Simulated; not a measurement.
# V_Br-H2 (+1) in a 54-atom cell of KBr (Fm-3m)

Wanted: the geometry of V_Br-H2 at charge +1 in KBr (Fm-3m), and the states that it brings. We take a cell of 54 host atoms with 1 Br taken out and 2 H put in.

Program: an electronic-structure code. Level of theory: plane-wave PAW DFT, PBEsol; relaxation and single points of a defect supercell at fixed charge in a uniform background. Results are calculated unless marked as measured.

## Step 1: Starting point

The cell holds 55 atoms: 27 K, 26 Br and 2 H. Its edges and angles: a = 13.895 Å, b = 13.895 Å, c = 13.895 Å, α = 60.0°, β = 60.0°, γ = 60.0°. It derives from KBr (space group Fm-3m). Nearest the centre at fractional (0.500, 0.500, 0.500): H55 at 1.59 Å, H54 at 1.59 Å, K46 at 3.27 Å, K34 at 3.27 Å, K50 at 3.27 Å, K28 at 3.27 Å, K44 at 3.27 Å, K32 at 3.27 Å. The cell carries charge +1.

The host's dielectric constants go in as inputs: 2.62 for the electrons alone, 5.31 with the ions, from a response run on this crystal (DFPT, PBEsol) at that run's own cell.

The cell's shortest repeat is 13.9 Å.

## Step 2: Geometry, PBEsol

Each atom starts 0.05 Å or so off its site in a random direction: a symmetric start keeps its symmetry, and would miss off-centre moves and Jahn–Teller distortions. Forces are taken at one point at (¼, ¼, ¼). The cell holds 1 electron fewer than the neutral one, with a uniform background that keeps it neutral on the whole.

File qp1.relax/input.yaml:

```yaml
crystal:
  lattice:
    - [0.0, 9.82489774, 9.82489774]
    - [9.82489774, 0.0, 9.82489774]
    - [9.82489774, 9.82489774, 0.0]
  atoms:
    - { symbol: K, position: [0.0, 0.0, 0.0] }
    - { symbol: Br, position: [0.16666667, 0.16666667, 0.16666667] }
    - { symbol: K, position: [0.0, 0.0, 0.33333333] }
    - { symbol: Br, position: [0.16666667, 0.16666667, 0.5] }
    - { symbol: K, position: [0.0, 0.0, 0.66666667] }
    - { symbol: Br, position: [0.16666667, 0.16666667, 0.83333333] }
    - { symbol: K, position: [0.0, 0.33333333, 0.0] }
    - { symbol: Br, position: [0.16666667, 0.5, 0.16666667] }
    - { symbol: K, position: [0.0, 0.33333333, 0.33333333] }
    - { symbol: Br, position: [0.16666667, 0.5, 0.5] }
    - { symbol: K, position: [0.0, 0.33333333, 0.66666667] }
    - { symbol: Br, position: [0.16666667, 0.5, 0.83333333] }
    - { symbol: K, position: [0.0, 0.66666667, 0.0] }
    - { symbol: Br, position: [0.16666667, 0.83333333, 0.16666667] }
    - { symbol: K, position: [0.0, 0.66666667, 0.33333333] }
    - { symbol: Br, position: [0.16666667, 0.83333333, 0.5] }
    - { symbol: K, position: [0.0, 0.66666667, 0.66666667] }
    - { symbol: Br, position: [0.16666667, 0.83333333, 0.83333333] }
    - { symbol: K, position: [0.33333333, 0.0, 0.0] }
    - { symbol: Br, position: [0.5, 0.16666667, 0.16666667] }
    - { symbol: K, position: [0.33333333, 0.0, 0.33333333] }
    - { symbol: Br, position: [0.5, 0.16666667, 0.5] }
    - { symbol: K, position: [0.33333333, 0.0, 0.66666667] }
    - { symbol: Br, position: [0.5, 0.16666667, 0.83333333] }
    - { symbol: K, position: [0.33333333, 0.33333333, 0.0] }
    - { symbol: Br, position: [0.5, 0.5, 0.16666667] }
    - { symbol: K, position: [0.33333333, 0.33333333, 0.33333333] }
    - { symbol: K, position: [0.33333333, 0.33333333, 0.66666667] }
    - { symbol: Br, position: [0.5, 0.5, 0.83333333] }
    - { symbol: K, position: [0.33333333, 0.66666667, 0.0] }
    - { symbol: Br, position: [0.5, 0.83333333, 0.16666667] }
    - { symbol: K, position: [0.33333333, 0.66666667, 0.33333333] }
    - { symbol: Br, position: [0.5, 0.83333333, 0.5] }
    - { symbol: K, position: [0.33333333, 0.66666667, 0.66666667] }
    - { symbol: Br, position: [0.5, 0.83333333, 0.83333333] }
    - { symbol: K, position: [0.66666667, 0.0, 0.0] }
    - { symbol: Br, position: [0.83333333, 0.16666667, 0.16666667] }
    - { symbol: K, position: [0.66666667, 0.0, 0.33333333] }
    - { symbol: Br, position: [0.83333333, 0.16666667, 0.5] }
    - { symbol: K, position: [0.66666667, 0.0, 0.66666667] }
    - { symbol: Br, position: [0.83333333, 0.16666667, 0.83333333] }
    - { symbol: K, position: [0.66666667, 0.33333333, 0.0] }
    - { symbol: Br, position: [0.83333333, 0.5, 0.16666667] }
    - { symbol: K, position: [0.66666667, 0.33333333, 0.33333333] }
    - { symbol: Br, position: [0.83333333, 0.5, 0.5] }
    - { symbol: K, position: [0.66666667, 0.33333333, 0.66666667] }
    - { symbol: Br, position: [0.83333333, 0.5, 0.83333333] }
    - { symbol: K, position: [0.66666667, 0.66666667, 0.0] }
    - { symbol: Br, position: [0.83333333, 0.83333333, 0.16666667] }
    - { symbol: K, position: [0.66666667, 0.66666667, 0.33333333] }
    - { symbol: Br, position: [0.83333333, 0.83333333, 0.5] }
    - { symbol: K, position: [0.66666667, 0.66666667, 0.66666667] }
    - { symbol: Br, position: [0.83333333, 0.83333333, 0.83333333] }
    - { symbol: H, position: [0.580666, 0.419334, 0.580666] }
    - { symbol: H, position: [0.580666, 0.580666, 0.419334] }
  host:
    repeats: [3, 3, 3]
    atoms:
      - { symbol: K, position: [0.0, 0.0, 0.0] }
      - { symbol: Br, position: [0.5, 0.5, 0.5] }
total_charge: 1
basis:
  ecutwfc: 420
  xc_grid: 2
hamiltonian:
  xc: pbesol
  pseudopotentials: { kind: paw, paw: { folder: soft_1 }, xc_functional: pbe }
kpoints:
  mp_grid: { grid: [1, 1, 1], shift: [0.25, 0.25, 0.25] }
scf:
  occupations: { method: fixed }
  max_iter: 60
output:
  forces: true
  charged_corrections:
    epsilon: 2.62
    static_epsilon: 5.31
    defect_position: [0.5, 0.5, 0.5]
relax:
  f_tol: 0.02
  max_steps: 80
  random_displacement: { amplitude: 0.05, seed: 2497 }
checkpoint:
  write: "../qp1.relax.run"
  compress: false
  write_wavefunctions: true
  write_every: 100000
```

Run with:

```
$ dft run input.yaml --threads 4 --pin off --max-ram 15073MiB --backend cpu --events-out ev --progress --plain --runs-dir out
```

Numbers of over 12 decimals in the logs are rounded to 6 here.

Log:

```text
[... repeated set-up lines and file paths are left out, and long positions are rounded to six places ...]
Engine: dft, aarch64-unknown-linux-gnu
Pseudopotentials: kind: paw
Pseudopotential: K, paw, valence charge 9, recommended cutoff 420 eV (normal), soft_1/K.paw
Pseudopotential: Br, paw, valence charge 7, recommended cutoff 420 eV (normal), soft_1/Br.paw
Pseudopotential: H, paw, valence charge 1, recommended cutoff 420 eV (normal), soft_1/H.paw
Functional definition: PBEsol
  exchange = pbesol_x
  correlation = pbesol_c
Crystal: 55 atoms, lattice volume = 1896.768 Å³
Basis set: ecut = 420 eV, 37117 PW (Γ), exchange–correlation on 192×192×192 points (8 copies of the dense FFT grid, shifted against one another)
Bands: 268, of which v1, the nominal top of the filled ones, is band 213 counted from 1 (212 counted from 0)
Symmetry: 1 space group operations
k-points: 1
Non-local potential: K, projectors of the file, l = 0: 3, l = 1: 2, l = 2: 2
Non-local potential: Br, projectors of the file, l = 0: 2, l = 1: 2, l = 2: 2
Non-local potential: H, projectors of the file, l = 0: 2, l = 1: 1
PAW form: soft (Blöchl's): semilocal exchange-correlation on the pseudo side does not see the compensation charge
PAW frozen core: K, regenerated for the run's functional, and the local potential with it (the file was generated under x = pbe(κ = 0.804, μ = 0.219515), c = pbe(β = 0.066725))
PAW frozen core: Br, regenerated for the run's functional, and the local potential with it (the file was generated under x = pbe(κ = 0.804, μ = 0.219515), c = pbe(β = 0.066725))
PAW one-centre angular grid: K, 110 points (default); XC on 64 Gauss nodes
PAW one-centre angular grid: Br, 110 points (default); XC on 64 Gauss nodes
PAW one-centre angular grid: H, 110 points (default); XC on 64 Gauss nodes
Initial density: superposition of atomic densities (chi_scale 0.1, normalization cell, long waves kept (reshape's long-wave potential 0.20 eV rms))
Initial wavefunctions: pseudopotential atomic-orbital guess
Functional: x = pbesol(κ = 0.804, μ = 0.123457), c = pbesol(β = 0.046)
SCF iter   1: F=—  HF=-112222.207615 eV  |F-HF|=—  |Δ(HF+E_count)|=         —  Δρ=4.12e-2  dr2=6.47e1  ethr=3.10e-3  ⟨swp⟩=6.0  Hψ=766  notcnv=0  defer=53
preconditioner: auto → Resta (q_TF=auto, 2.127 Å⁻¹)  ε∞=2.3  [insulator: Δε(μ)=0.016 eV  Ē_g=14.159 eV  n_scr=330 (ndim 8)  ℏωp=16.4 eV  f_vac=0.000  ε∞_Penn≈2.3]
SCF iter   2: F=—  HF=-112204.351761 eV  |F-HF|=—  |Δ(HF+E_count)|=    1.79e1  Δρ=1.47e-2  dr2=9.45e0  ethr=3.10e-3  ⟨swp⟩=3.0  Hψ=503  notcnv=0  defer=53
SCF iter   3: F=—  HF=-112201.292589 eV  |F-HF|=—  |Δ(HF+E_count)|=    3.06e0  Δρ=6.99e-3  dr2=1.92e0  ethr=2.22e-3  ⟨swp⟩=3.0  Hψ=368  notcnv=0  defer=53
SCF iter   4: F=—  HF=-112200.985246 eV  |F-HF|=—  |Δ(HF+E_count)|=   3.07e-1  Δρ=5.56e-3  dr2=1.12e0  ethr=4.51e-4  ⟨swp⟩=3.0  Hψ=474  notcnv=0  defer=53
SCF iter   5: F=—  HF=-112200.990182 eV  |F-HF|=—  |Δ(HF+E_count)|=   4.94e-3  Δρ=5.24e-3  dr2=1.01e0  ethr=2.64e-4  ⟨swp⟩=3.0  Hψ=447  notcnv=0  defer=53
SCF iter   6: F=—  HF=-112200.924283 eV  |F-HF|=—  |Δ(HF+E_count)|=   6.59e-2  Δρ=1.33e-3  dr2=7.00e-2  ethr=2.38e-4  ⟨swp⟩=2.0  Hψ=298  notcnv=0  defer=53
SCF iter   7: F=—  HF=-112200.926982 eV  |F-HF|=—  |Δ(HF+E_count)|=   2.70e-3  Δρ=3.40e-4  dr2=3.80e-3  ethr=1.64e-5  ⟨swp⟩=3.0  Hψ=300  notcnv=0  defer=53
SCF iter   8: F=—  HF=-112200.930623 eV  |F-HF|=—  |Δ(HF+E_count)|=   3.64e-3  Δρ=1.03e-4  dr2=3.02e-4  ethr=8.93e-7  ⟨swp⟩=2.0  Hψ=470  notcnv=0  defer=53
SCF iter   9: F=—  HF=-112200.931311 eV  |F-HF|=—  |Δ(HF+E_count)|=   6.89e-4  Δρ=2.71e-5  dr2=2.71e-5  ethr=7.10e-8  ⟨swp⟩=2.0  Hψ=404  notcnv=0  defer=53
SCF iter  10: F=-112200.931339 eV  HF=-112200.931336 eV  |F-HF|=3.45e-6  |Δ(HF+E_count)|=   2.44e-5  Δρ=9.13e-6  dr2=2.55e-6  ethr=2.35e-9  ⟨swp⟩=4.0  Hψ=855  notcnv=0
SCF 1 converged in 10 iterations: F = -112200.931339 eV  dr2 = 2.55e-6
  greatest PAW one-centre occupation: 0.987 electrons in one spin orbital (limit 2), on the K atom at site 49 (counted from 0), in its partial waves of l = 0
relax step   1: F+E_penalty+E_count = -112200.93133922 eV  Δ(F+E_penalty+E_count) = +0.000e0 eV  max|allowed force component| = 4.275e0 eV/Å  Δτ_max = 0.0000 Å  (10 SCF iters, dr2 threshold 1.00e-5 eV, accepted)
[... the SCF cycles and remarks between the steps are left out from here to the last step ...]
relax step   2: F+E_penalty+E_count = -112202.75765952 eV  Δ(F+E_penalty+E_count) = -1.826e0 eV  max|allowed force component| = 3.230e0 eV/Å  Δτ_max = 0.1944 Å  (6 SCF iters, dr2 threshold 1.00e-4 eV, accepted)
relax step   3: F+E_penalty+E_count = -112204.42313929 eV  Δ(F+E_penalty+E_count) = -1.665e0 eV  max|allowed force component| = 3.340e0 eV/Å  Δτ_max = 0.1952 Å  (6 SCF iters, dr2 threshold 1.00e-4 eV, accepted)
relax step   4: F+E_penalty+E_count = -112206.26311383 eV  Δ(F+E_penalty+E_count) = -1.840e0 eV  max|allowed force component| = 3.503e0 eV/Å  Δτ_max = 0.1951 Å  (4 SCF iters, dr2 threshold 1.00e-4 eV, accepted)
relax step   5: F+E_penalty+E_count = -112207.43473504 eV  Δ(F+E_penalty+E_count) = -1.172e0 eV  max|allowed force component| = 8.997e-1 eV/Å  Δτ_max = 0.1951 Å  (5 SCF iters, dr2 threshold 1.00e-4 eV, accepted)
relax step   6: F+E_penalty+E_count = -112207.64512611 eV  Δ(F+E_penalty+E_count) = -2.104e-1 eV  max|allowed force component| = 3.149e-1 eV/Å  Δτ_max = 0.1943 Å  (5 SCF iters, dr2 threshold 5.34e-5 eV, accepted)
relax step   7: F+E_penalty+E_count = -112207.67949092 eV  Δ(F+E_penalty+E_count) = -3.436e-2 eV  max|allowed force component| = 1.199e-1 eV/Å  Δτ_max = 0.1528 Å  (5 SCF iters, dr2 threshold 6.54e-6 eV, accepted)
relax step   8: F+E_penalty+E_count = -112207.70264470 eV  Δ(F+E_penalty+E_count) = -2.315e-2 eV  max|allowed force component| = 7.542e-2 eV/Å  Δτ_max = 0.2000 Å  (5 SCF iters, dr2 threshold 1.76e-6 eV, accepted)
relax step   9: F+E_penalty+E_count = -112207.71360686 eV  Δ(F+E_penalty+E_count) = -1.096e-2 eV  max|allowed force component| = 5.117e-1 eV/Å  Δτ_max = 0.1986 Å  (6 SCF iters, dr2 threshold 8.25e-7 eV, accepted)
relax step  10: F+E_penalty+E_count = -112207.72717373 eV  Δ(F+E_penalty+E_count) = -1.357e-2 eV  max|allowed force component| = 2.248e-2 eV/Å  Δτ_max = 0.1763 Å  (5 SCF iters, dr2 threshold 1.00e-4 eV, accepted)
relax step  11: F+E_penalty+E_count = -112207.72717439 eV  Δ(F+E_penalty+E_count) = -6.655e-7 eV  max|allowed force component| = 2.266e-2 eV/Å  Δτ_max = 0.0000 Å  (3 SCF iters, accepted)
relax step  12: F+E_penalty+E_count = -112207.72853923 eV  Δ(F+E_penalty+E_count) = -1.365e-3 eV  max|allowed force component| = 2.193e-2 eV/Å  Δτ_max = 0.0932 Å  (6 SCF iters, accepted)
relax step  13: F+E_penalty+E_count = -112207.72895823 eV  Δ(F+E_penalty+E_count) = -4.190e-4 eV  max|allowed force component| = 2.658e-2 eV/Å  Δτ_max = 0.0270 Å  (5 SCF iters, dr2 threshold 4.50e-7 eV, accepted)
relax step  14: F+E_penalty+E_count = -112207.72903306 eV  Δ(F+E_penalty+E_count) = -7.483e-5 eV  max|allowed force component| = 2.846e-3 eV/Å  Δτ_max = 0.0101 Å  (4 SCF iters, dr2 threshold 6.62e-7 eV, accepted)
iter 1 solved again at ethr=1.59e-11 eV; its pass at ethr=3.10e-3 eV (dr2=6.76e-8 eV) is discarded
SCF iter   1: F=—  HF=-112207.729041 eV  |F-HF|=—  |Δ(HF+E_count)|=         —  Δρ=1.44e-6  dr2=6.77e-8  ethr=1.59e-11  ⟨swp⟩=1.0  Hψ=643  notcnv=0  defer=51
SCF iter   2: F=-112207.729033 eV  HF=-112207.729033 eV  |F-HF|=3.62e-8  |Δ(HF+E_count)|=   7.51e-6  Δρ=8.16e-7  dr2=2.54e-8  ethr=1.59e-11  ⟨swp⟩=3.0  Hψ=671  notcnv=0
SCF 15 converged in 2 iterations: F = -112207.729033 eV  dr2 = 2.54e-8
relax step  15: F+E_penalty+E_count = -112207.72903307 eV  Δ(F+E_penalty+E_count) = -1.164e-8 eV  max|allowed force component| = 2.842e-3 eV/Å  Δτ_max = 0.0000 Å  (2 SCF iters, accepted)
NSCF: frozen V_eff on 1 k-points
the band table was solved once a step of the walk had ended and its energy, with any forces and stress, was formed, with the checks that follow a solve (1342 applications of the Hamiltonian). They found nothing against the state; [...]
SCF converged after 2 iterations
Free energy (F): -112207.729033 eV
Harris-Foulkes:  -112207.729033 eV  (|F-HF|=3.62e-8)
Internal energy: -112207.729033 eV  (E = F + TS)
E sigma→0 (E₀):  -112207.729033 eV
Fermi energy:    1.054578 eV
--- Per-component energies (eV) ---
  E_band       = -3562.172406
  E_kinetic    = 10338.091790
  E_local      = -22139.899740  (includes V_loc(G=0)·N_el)
  E_nonlocal   = 1714.472602
  E_hartree    = 7388.041266
  E_xc         = -8707.435094
  E_vxc        = -7304.527838  (∫ρ·V_xc dr)
  E_paw        = -79567.564317  (= ΣΔE_a)
  E_vpaw       = -946.390286  (= ΣTr[D̂ρ^β])
  E_aug_tail   = -0.002054  (compensation charges beyond the density's cutoff)
  E_ewald      = -21238.745431
  E_core_change = 5.311946  (= ΣΔE_core)
  E_smearing   = -0.000000  (= −TS)
  E_closure    = -0.000000  (closes the sum)
  E_deformation_potential = 9.490982  (in the stress; not in F)
  Σ components = -112207.729033   (vs F -112207.729033, Δ=0.00e0)
--- Forces (eV/Å), atoms counted from 1 ---
  atom   1  K      0.00001628    -0.00009645    -0.00041853
  atom   2  Br     0.00017593    -0.00013941     0.00021561
  [... 25 atoms left out ...]
  atom  28  K     -0.00009264     0.00001619    -0.00104171
  [... 3 atoms left out ...]
  atom  32  K     -0.00006863    -0.00001600     0.00063508
  [... 1 atom left out ...]
  atom  34  K     -0.00018720     0.00034597     0.00086268
  [... 8 atoms left out ...]
  atom  43  Br    -0.00032018    -0.00007334     0.00022973
  atom  44  K      0.00003215     0.00032353     0.00072302
  atom  45  Br    -0.00009121    -0.00043730    -0.00030656
  atom  46  K      0.00000330    -0.00072728     0.00021779
  [... 3 atoms left out ...]
  atom  50  K     -0.00003380    -0.00050634    -0.00066352
  [... 3 atoms left out ...]
  atom  54  H      0.00060541     0.00110286     0.00180631
  atom  55  H      0.00019710     0.00033287    -0.00284123
  max |Σ_I F_I| component: 2.58e-5 eV/Å
--- Charged-cell corrections in eV (Makov–Payne, q = +1.000 e, ε = 5.310) ---
  F (periodic)     = -112207.729033  (uncorrected; the corrections below are reported, never added to it)
  E_corr1          = +0.316370  (monopole, q²α_M/2εL)
  F Makov-Payne    = -112207.412663  (F + E_corr1; no measured alignment; for a localised charge, not one spread in a band: unchecked)
  no potential alignment in this run, which stands beside a crystal: run the host's input off dft write-host-input, and read the two finished runs by dft place-levels (neither reads a slab, a wire or a sheet, whose cell leaves a vacuum)
--- Band table (eV) ---
  k-point 0: bands = ["-26.7025", "-26.7019", "-26.6957", "-26.6906", [... 260 left out ...] "8.9288", "9.0171", "9.0566", "9.0631"]
--- Relaxed structure (15 steps of the walk, 15 accepted, 0 SCFs on fresh bases) ---
  F+E_penalty+E_count = -112207.72903307 eV   max|allowed force component| = 2.842e-3 eV/Å
  atoms:
    - { symbol: K, position: [0.002930, 0.000295, -0.000363] }
    - { symbol: Br, position: [0.169007, 0.167099, 0.165506] }
    [... 25 atoms left out ...]
    - { symbol: K, position: [0.321427, 0.320939, 0.678988] }
    [... 3 atoms left out ...]
    - { symbol: K, position: [0.324689, 0.678451, 0.321458] }
    [... 1 atom left out ...]
    - { symbol: K, position: [0.325010, 0.677953, 0.677621] }
    [... 8 atoms left out ...]
    - { symbol: Br, position: [0.830197, 0.501053, 0.171535] }
    - { symbol: K, position: [0.680694, 0.322477, 0.321836] }
    - { symbol: Br, position: [0.829423, 0.501310, 0.498605] }
    - { symbol: K, position: [0.681573, 0.321772, 0.678231] }
    [... 3 atoms left out ...]
    - { symbol: K, position: [0.682527, 0.681615, 0.318131] }
    [... 3 atoms left out ...]
    - { symbol: H, position: [0.504381, 0.460211, 0.541032] }
    - { symbol: H, position: [0.540949, 0.501006, 0.503500] }
```

Run time: 3.9 min. Hardware: 4 threads of Arm Neoverse V1, shared host; peak memory 2.9 GiB.

The steps of the relaxation:

```tsv
step	energy less that of the first step (eV)	largest force component (eV/Å)
1	0.0000	4.2745
2	-1.8263	3.2299
3	-3.4918	3.3404
4	-5.3318	3.5035
5	-6.5034	0.8997
6	-6.7138	0.3149
7	-6.7482	0.1199
8	-6.7713	0.0754
9	-6.7823	0.5117
10	-6.7958	0.0225
11	-6.7958	0.0227
12	-6.7972	0.0219
13	-6.7976	0.0266
14	-6.7977	0.0028
15	-6.7977	0.0028
```

The atoms that moved most (Å, from the sites as typed, ahead of the random displacement, the mean shift of all atoms taken out):

```tsv
atom	dx	dy	dz	length
H55	0.044	0.432	-1.175	1.253
H54	0.012	-1.143	-0.350	1.196
K50	-0.003	0.002	0.300	0.300
K46	0.000	0.256	0.030	0.257
K28	-0.001	0.000	-0.241	0.241
K44	-0.220	0.020	0.029	0.223
K34	0.218	0.021	0.027	0.221
K32	-0.001	-0.206	0.028	0.208
```

The largest force component ends at 0.0028 eV/Å, within the tolerance of 0.02 eV/Å. The energy fell by 6.80 eV, counted from the randomly displaced start.

The atoms nearest to the centre after the run:

```tsv
atom	distance (Å)
H54	0.566
H55	0.602
K32	3.477
K34	3.494
K44	3.495
K28	3.514
K46	3.535
K50	3.578
```

Neighbours of the added atoms: H54: H55 0.76, K46 3.11, K28 3.20 Å; H55: H54 0.76, K46 3.12, K50 3.19 Å.

Among the atoms that came to bonding distance: H55–H54 0.76 Å (from 2.24).

(Part 1 of 2 ends here.)

[Logs are printed without paths, hosts, clocks, repeated set-up lines and the standing remarks that a program may print on its own settings, such as how far it seeks lower states.]

[Hosts, paths, dates, database ids (printed as entryN), source tags and the programs' standing remarks are cut or masked in the printed files.]

[A defect's name tells the site on which it was built; relaxed atoms can leave that site.]

[For some hosts the program warned that the k-mesh of the response run may be too coarse for force constants and the static dielectric constant; such warnings are not shown here.]
